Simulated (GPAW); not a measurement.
An input for GPAW 26.7.0 (Cs2AgSbBr6 (Fm-3m)):

```python
import json
import numpy as np
from gpaw.mpi import world
from gpaw import GPAW

path = [[0.000000, 0.000000, 0.000000],
    [0.062500, 0.000000, 0.062500],
    [0.125000, 0.000000, 0.125000],
    [0.187500, 0.000000, 0.187500],
    [0.250000, 0.000000, 0.250000],
    [0.312500, 0.000000, 0.312500],
    [0.375000, 0.000000, 0.375000],
    [0.437500, 0.000000, 0.437500],
    [0.500000, 0.000000, 0.500000],
    [0.515625, 0.031250, 0.515625],
    [0.531250, 0.062500, 0.531250],
    [0.546875, 0.093750, 0.546875],
    [0.562500, 0.125000, 0.562500],
    [0.578125, 0.156250, 0.578125],
    [0.593750, 0.187500, 0.593750],
    [0.609375, 0.218750, 0.609375],
    [0.625000, 0.250000, 0.625000],
    [0.375000, 0.375000, 0.750000],
    [0.328125, 0.328125, 0.656250],
    [0.281250, 0.281250, 0.562500],
    [0.234375, 0.234375, 0.468750],
    [0.187500, 0.187500, 0.375000],
    [0.140625, 0.140625, 0.281250],
    [0.093750, 0.093750, 0.187500],
    [0.046875, 0.046875, 0.093750],
    [0.000000, 0.000000, 0.000000],
    [0.062500, 0.062500, 0.062500],
    [0.125000, 0.125000, 0.125000],
    [0.187500, 0.187500, 0.187500],
    [0.250000, 0.250000, 0.250000],
    [0.312500, 0.312500, 0.312500],
    [0.375000, 0.375000, 0.375000],
    [0.437500, 0.437500, 0.437500],
    [0.500000, 0.500000, 0.500000],
    [0.500000, 0.468750, 0.531250],
    [0.500000, 0.437500, 0.562500],
    [0.500000, 0.406250, 0.593750],
    [0.500000, 0.375000, 0.625000],
    [0.500000, 0.343750, 0.656250],
    [0.500000, 0.312500, 0.687500],
    [0.500000, 0.281250, 0.718750],
    [0.500000, 0.250000, 0.750000],
    [0.500000, 0.218750, 0.718750],
    [0.500000, 0.187500, 0.687500],
    [0.500000, 0.156250, 0.656250],
    [0.500000, 0.125000, 0.625000],
    [0.500000, 0.093750, 0.593750],
    [0.500000, 0.062500, 0.562500],
    [0.500000, 0.031250, 0.531250],
    [0.500000, 0.000000, 0.500000]]
calc = GPAW('gs.gpw').fixed_density(kpts=path,
    symmetry='off',
    nbands=56,
    convergence={'bands': 52},
    txt='bands.txt')
res = {}
kpts = calc.get_ibz_k_points()
res['kpts'] = kpts
res['eigenvalues'] = [calc.get_eigenvalues(kpt=k) for k in range(len(kpts))]
res['n_electrons'] = calc.get_number_of_electrons()

if world.rank == 0:
    with open('result.json', 'w') as f:
        json.dump(res, f, default=lambda x: x.tolist())
```

```sh
mpirun -n 4 gpaw python run.py
```

Question: How long will it take on 4 MPI ranks of Intel Xeon 6975P-C (Granite Rapids), shared host, and how much memory?

It took 3 min; on shared hardware allow 90 s to 6 min. Peak host memory was 1.8 GiB.

[Paths, hosts, dates, memory and timing lines, banners, echoed tables and standing remarks are left out of the program output.]

[Logs are printed without paths, hosts, clocks, repeated set-up lines and the standing remarks that a program may print on its own settings, such as how far it seeks lower states.]

[Runs of the session that timed out or met a known fault of the program may be left out.]

[Hosts, paths, dates, database ids (printed as entryN), source tags and the programs' standing remarks are cut or masked in the printed files.]
